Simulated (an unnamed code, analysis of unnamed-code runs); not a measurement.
# A defect in a sheet: V_S (site 2) in monolayer SiS2, part 2 of 3

Question: what does V_S (site 2) cost in monolayer SiS2, which spin state does it take, and where do its states lie against the vacuum level? Model: a cell of 48 host atoms with 1 S taken out, with vacuum above and below.

unnamed code; plane-wave PAW DFT, LDA; supercells relaxed in a periodic cell with vacuum, the primitive cell and the final single points with the Coulomb interaction cut along the normal.

So far. Step 4 (Band edges against the vacuum level): The band edges were searched for over the zone, on the density of this mesh. The valence top lies 6.58 eV and the conduction bottom 3.51 eV below the vacuum level: a gap of 3.07 eV.

## (5) Relaxing the neutral defect

Level of this step: plane-wave PAW DFT, LDA, fully periodic cell with vacuum; relaxation of a defect in a monolayer at fixed charge, a uniform background where charged (unnamed code).

Atoms start from random displacements, so no symmetry is imposed. The relaxation runs in a plain periodic cell, 17 Å high against 33 Å with the cut-off, with 14 Å between the perfect sheet and its image; that is cheaper, but a defect with a dipole feels the field of its images there.

The input, q0.relax/input.yaml:

```yaml
crystal:
  lattice:
    - [11.57566637, 0.0, 0.0]
    - [0.0, 14.9723177, 0.0]
    - [0.0, 0.0, 17.0]
  atoms:
    - { symbol: Si, position: [-0.00338611, 0.50005536, 0.45442024] }
    - { symbol: Si, position: [0.24661389, 0.11447559, 0.45442024] }
    - { symbol: Si, position: [0.33497616, 0.25005536, 0.54557976] }
    - { symbol: Si, position: [0.08497616, 0.36447559, 0.54557976] }
    - { symbol: S, position: [0.06774627, 0.37431895, 0.42119313] }
    - { symbol: S, position: [0.31774627, 0.240212, 0.42119313] }
    - { symbol: S, position: [0.07655556, 0.11547868, 0.40676684] }
    - { symbol: S, position: [0.32655556, -0.00094773, 0.40676684] }
    - { symbol: S, position: [0.26384378, 0.12431895, 0.57880687] }
    - { symbol: S, position: [0.01384378, 0.490212, 0.57880687] }
    - { symbol: S, position: [0.25503449, 0.36547868, 0.59323316] }
    - { symbol: S, position: [0.00503449, 0.24905227, 0.59323316] }
    - { symbol: Si, position: [-0.00338611, 1.00005536, 0.45442024] }
    - { symbol: Si, position: [0.24661389, 0.61447559, 0.45442024] }
    - { symbol: Si, position: [0.33497616, 0.75005536, 0.54557976] }
    - { symbol: Si, position: [0.08497616, 0.86447559, 0.54557976] }
    - { symbol: S, position: [0.06774627, 0.87431895, 0.42119313] }
    - { symbol: S, position: [0.31774627, 0.740212, 0.42119313] }
    - { symbol: S, position: [0.07655556, 0.61547868, 0.40676684] }
    - { symbol: S, position: [0.32655556, 0.49905227, 0.40676684] }
    - { symbol: S, position: [0.26384378, 0.62431895, 0.57880687] }
    - { symbol: S, position: [0.01384378, 0.990212, 0.57880687] }
    - { symbol: S, position: [0.25503449, 0.86547868, 0.59323316] }
    - { symbol: S, position: [0.00503449, 0.74905227, 0.59323316] }
    - { symbol: Si, position: [0.49661389, 0.50005536, 0.45442024] }
    - { symbol: Si, position: [0.74661389, 0.11447559, 0.45442024] }
    - { symbol: Si, position: [0.83497616, 0.25005536, 0.54557976] }
    - { symbol: Si, position: [0.58497616, 0.36447559, 0.54557976] }
    - { symbol: S, position: [0.56774627, 0.37431895, 0.42119313] }
    - { symbol: S, position: [0.81774627, 0.240212, 0.42119313] }
    - { symbol: S, position: [0.57655556, 0.11547868, 0.40676684] }
    - { symbol: S, position: [0.82655556, -0.00094773, 0.40676684] }
    - { symbol: S, position: [0.76384378, 0.12431895, 0.57880687] }
    - { symbol: S, position: [0.51384378, 0.490212, 0.57880687] }
    - { symbol: S, position: [0.75503449, 0.36547868, 0.59323316] }
    - { symbol: S, position: [0.50503449, 0.24905227, 0.59323316] }
    - { symbol: Si, position: [0.49661389, 1.00005536, 0.45442024] }
    - { symbol: Si, position: [0.74661389, 0.61447559, 0.45442024] }
    - { symbol: Si, position: [0.83497616, 0.75005536, 0.54557976] }
    - { symbol: Si, position: [0.58497616, 0.86447559, 0.54557976] }
    - { symbol: S, position: [0.56774627, 0.87431895, 0.42119313] }
    - { symbol: S, position: [0.81774627, 0.740212, 0.42119313] }
    - { symbol: S, position: [0.82655556, 0.49905227, 0.40676684] }
    - { symbol: S, position: [0.76384378, 0.62431895, 0.57880687] }
    - { symbol: S, position: [0.51384378, 0.990212, 0.57880687] }
    - { symbol: S, position: [0.75503449, 0.86547868, 0.59323316] }
    - { symbol: S, position: [0.50503449, 0.74905227, 0.59323316] }
basis:
  ecutwfc: 420
  xc_grid: 2
hamiltonian:
  xc: lda
kpoints:
  mp_grid: { grid: [1, 1, 1] }
scf:
  occupations: { method: fixed }
  max_iter: 60
output:
  forces: true
relax:
  f_tol: 0.02
  max_steps: 80
  random_displacement: { amplitude: 0.03, seed: 2888 }
```

Launch:

```console
$ dft run input.yaml --threads 4 --pin off --max-ram 15073MiB --backend cpu --events-out ev --progress --plain --runs-dir out
```

Numbers of over 12 decimals in the logs are rounded to 6 here.

The program printed:

```text
[...]
Crystal: 47 atoms, lattice volume = 2946.347 Å³
Basis set: ecut = 420 eV, 57537 PW (Γ), exchange–correlation on 160×216×240 points (8 copies of the dense FFT grid, shifted against one another)
Bands: 172, of which v1, the nominal top of the filled ones, is band 125 counted from 1 (124 counted from 0)
Symmetry: 1 space group operations
k-points: 1
[...]
SCF iter   1: F=—  HF=-36719.602748 eV  |F-HF|=—  |Δ(HF+E_count)|=         —  Δρ=3.33e-3  dr2=4.86e-1  ethr=1.77e-3  ⟨swp⟩=5.0  Hψ=691  notcnv=0  defer=43
[...]
SCF iter   3: F=—  HF=-36719.465899 eV  |F-HF|=—  |Δ(HF+E_count)|=   1.13e-2  Δρ=7.33e-4  dr2=1.44e-2  ethr=2.52e-5  ⟨swp⟩=3.0  Hψ=217  notcnv=0  defer=32
automatic band count: iteration 3 solves 159 bands in place of 172: the levels show a gap, and the empty bands left out lie too high to hold charge; the band table lists the bands solved (type scf.n_extra_bands for more)
SCF iter   4: F=—  HF=-36719.464835 eV  |F-HF|=—  |Δ(HF+E_count)|=   1.06e-3  Δρ=1.89e-4  dr2=3.44e-3  ethr=5.75e-6  ⟨swp⟩=3.0  Hψ=253  notcnv=0  defer=32
[...]
SCF iter   7: F=-36719.464727 eV  HF=-36719.464725 eV  |F-HF|=1.60e-6  |Δ(HF+E_count)|=   7.71e-6  Δρ=1.31e-5  dr2=5.84e-6  ethr=4.00e-9  ⟨swp⟩=4.0  Hψ=589  notcnv=0
SCF 1 converged in 7 iterations: F = -36719.464727 eV  dr2 = 5.84e-6
[...]
relax step   1: F+E_penalty+E_count = -36719.46472680 eV  Δ(F+E_penalty+E_count) = +0.000e0 eV  max|allowed force component| = 1.450e0 eV/Å  Δτ_max = 0.0000 Å  (7 SCF iters, dr2 threshold 1.00e-5 eV, accepted)
[...]
relax step   2: F+E_penalty+E_count = -36720.21963272 eV  Δ(F+E_penalty+E_count) = -7.549e-1 eV  max|allowed force component| = 9.235e-1 eV/Å  Δτ_max = 0.1946 Å  (5 SCF iters, dr2 threshold 1.00e-4 eV, accepted)
relax step   3: F+E_penalty+E_count = -36720.63741698 eV  Δ(F+E_penalty+E_count) = -4.178e-1 eV  max|allowed force component| = 3.477e-1 eV/Å  Δτ_max = 0.1948 Å  (6 SCF iters, dr2 threshold 5.33e-5 eV, accepted)
relax step   4: F+E_penalty+E_count = -36720.83335927 eV  Δ(F+E_penalty+E_count) = -1.959e-1 eV  max|allowed force component| = 2.954e-1 eV/Å  Δτ_max = 0.1944 Å  (6 SCF iters, dr2 threshold 1.71e-5 eV, accepted)
relax step   5: F+E_penalty+E_count = -36720.91104466 eV  Δ(F+E_penalty+E_count) = -7.769e-2 eV  max|allowed force component| = 4.343e-1 eV/Å  Δτ_max = 0.1356 Å  (6 SCF iters, dr2 threshold 1.24e-5 eV, accepted)
relax step   6: F+E_penalty+E_count = -36720.93068464 eV  Δ(F+E_penalty+E_count) = -1.964e-2 eV  max|allowed force component| = 4.318e-1 eV/Å  Δτ_max = 0.2000 Å  (5 SCF iters, dr2 threshold 1.00e-4 eV, accepted)
relax step   7: F+E_penalty+E_count = -36720.97135761 eV  Δ(F+E_penalty+E_count) = -4.067e-2 eV  max|allowed force component| = 4.728e-2 eV/Å  Δτ_max = 0.0775 Å  (5 SCF iters, dr2 threshold 1.00e-4 eV, accepted)
relax step   8: F+E_penalty+E_count = -36720.97136283 eV  Δ(F+E_penalty+E_count) = -5.213e-6 eV  max|allowed force component| = 4.729e-2 eV/Å  Δτ_max = 0.0000 Å  (4 SCF iters, accepted)
relax step   9: F+E_penalty+E_count = -36720.98107364 eV  Δ(F+E_penalty+E_count) = -9.711e-3 eV  max|allowed force component| = 4.507e-2 eV/Å  Δτ_max = 0.0688 Å  (8 SCF iters, accepted)
relax step  10: F+E_penalty+E_count = -36720.98388017 eV  Δ(F+E_penalty+E_count) = -2.807e-3 eV  max|allowed force component| = 4.517e-2 eV/Å  Δτ_max = 0.0362 Å  (6 SCF iters, dr2 threshold 1.84e-6 eV, accepted)
relax step  11: F+E_penalty+E_count = -36720.98536045 eV  Δ(F+E_penalty+E_count) = -1.480e-3 eV  max|allowed force component| = 1.814e-2 eV/Å  Δτ_max = 0.0263 Å  (5 SCF iters, dr2 threshold 1.85e-6 eV, accepted)
[...]
relax step  12: F+E_penalty+E_count = -36720.98536139 eV  Δ(F+E_penalty+E_count) = -9.315e-7 eV  max|allowed force component| = 1.810e-2 eV/Å  Δτ_max = 0.0000 Å  (3 SCF iters, accepted)
SCF converged after 3 iterations
Free energy (F): -36720.985361 eV
[...]
Internal energy: -36720.985361 eV  (E = F + TS)
E sigma→0 (E₀):  -36720.985361 eV
Fermi energy:    -2.951652 eV
[...]
--- Forces (eV/Å), atoms counted from 1 ---
  atom   1  Si     0.00147382    -0.00346091     0.00793792
  atom   2  Si    -0.00822952     0.00839621    -0.00518625
  [... 15 atoms left out ...]
  atom  18  S      0.00219925    -0.00232296    -0.00593428
  [... 1 atom left out ...]
  atom  20  S     -0.00831077    -0.00038036    -0.00444507
  [... 4 atoms left out ...]
  atom  25  Si     0.01099910     0.00392347     0.00564656
  [... 3 atoms left out ...]
  atom  29  S      0.00374737    -0.00210489     0.00231646
  [... 4 atoms left out ...]
  atom  34  S      0.00031957    -0.00118104    -0.00275610
  [... 3 atoms left out ...]
  atom  38  Si    -0.00916954    -0.00333598     0.00869591
  [... 3 atoms left out ...]
  atom  42  S      0.00161874     0.00604048    -0.00572367
  atom  43  S      0.00187494    -0.00681086    -0.00532624
  atom  44  S      0.00077944     0.00115100     0.00058516
  [... 2 atoms left out ...]
  atom  47  S     -0.00014942     0.00432913    -0.00449804
  max |Σ_I F_I| component: 2.05e-5 eV/Å
--- Relaxed structure (12 steps of the walk, 12 accepted, 0 SCFs on fresh bases) ---
  F+E_penalty+E_count = -36720.98536139 eV   max|allowed force component| = 1.810e-2 eV/Å
  atoms:
    - { symbol: Si, position: [0.004584, 0.497589, 0.451119] }
    - { symbol: Si, position: [0.246472, 0.117735, 0.458723] }
    [... 15 atoms left out ...]
    - { symbol: S, position: [0.309555, 0.750620, 0.415850] }
    [... 1 atom left out ...]
    - { symbol: S, position: [0.382431, 0.525046, 0.393655] }
    [... 4 atoms left out ...]
    - { symbol: Si, position: [0.536409, 0.510255, 0.463911] }
    [... 3 atoms left out ...]
    - { symbol: S, position: [0.578282, 0.375244, 0.431340] }
    [... 4 atoms left out ...]
    - { symbol: S, position: [0.511267, 0.490551, 0.587385] }
    [... 3 atoms left out ...]
    - { symbol: Si, position: [0.722590, 0.588511, 0.464340] }
    [... 3 atoms left out ...]
    - { symbol: S, position: [0.762930, 0.719281, 0.419607] }
    - { symbol: S, position: [0.831071, 0.491000, 0.408273] }
    - { symbol: S, position: [0.762015, 0.613475, 0.585446] }
    [... 2 atoms left out ...]
    - { symbol: S, position: [0.500307, 0.747038, 0.583583] }
```

The job ended after 79 s (4 threads of Arm Neoverse V1, shared host; peak memory 1.7 GiB).

In the next tables energies count from the displaced start, and moves from the positions in the input.

Step by step:

```csv
step,energy less that of the first step (eV),largest force component (eV/Å)
1,0.0000,1.4495
2,-0.7549,0.9235
3,-1.1727,0.3477
4,-1.3686,0.2954
5,-1.4463,0.4343
6,-1.4660,0.4318
7,-1.5066,0.0473
8,-1.5066,0.0473
9,-1.5163,0.0451
10,-1.5192,0.0452
11,-1.5206,0.0181
12,-1.5206,0.0181
```

The atoms that moved most (Å, from the sites as typed, ahead of the random displacement, the mean shift of all atoms taken out):

```csv
atom,dx,dy,dz,length
S20,0.647,0.391,-0.225,0.789
S42,-0.634,-0.312,-0.029,0.707
Si25,0.461,0.155,0.159,0.512
Si38,-0.278,-0.387,0.166,0.504
S24,-0.099,-0.166,-0.381,0.427
S19,0.216,-0.214,-0.266,0.404
Si39,-0.194,-0.181,-0.128,0.294
Si14,0.185,0.034,-0.182,0.262
```

The atoms nearest to the centre after the run:

```csv
atom,distance (Å)
Si25,1.908
Si38,1.995
S20,2.633
S42,2.668
S43,3.486
S29,3.621
S34,3.674
Si14,3.689
S18,3.697
S47,3.701
S44,3.720
```

Among the atoms that came to bonding distance: Si38–Si25 2.45 Å (from 3.36).

With the common shift of the atoms taken out, the largest displacement is 0.79 Å, and the sheet with its defect is 0.49 Å thicker than the perfect one.

(Part 2 of 3 ends here.)

[Logs are printed without paths, hosts, clocks, repeated set-up lines and the standing remarks that a program may print on its own settings, such as how far it seeks lower states.]

[Hosts, paths, dates, database ids (printed as entryN), source tags and the programs' standing remarks are cut or masked in the printed files.]

[Maps of the electrostatic potential energy from the unnamed code leave out the sawtooth potential of an applied field or a dipole correction, so their vacuum need not be flat.]
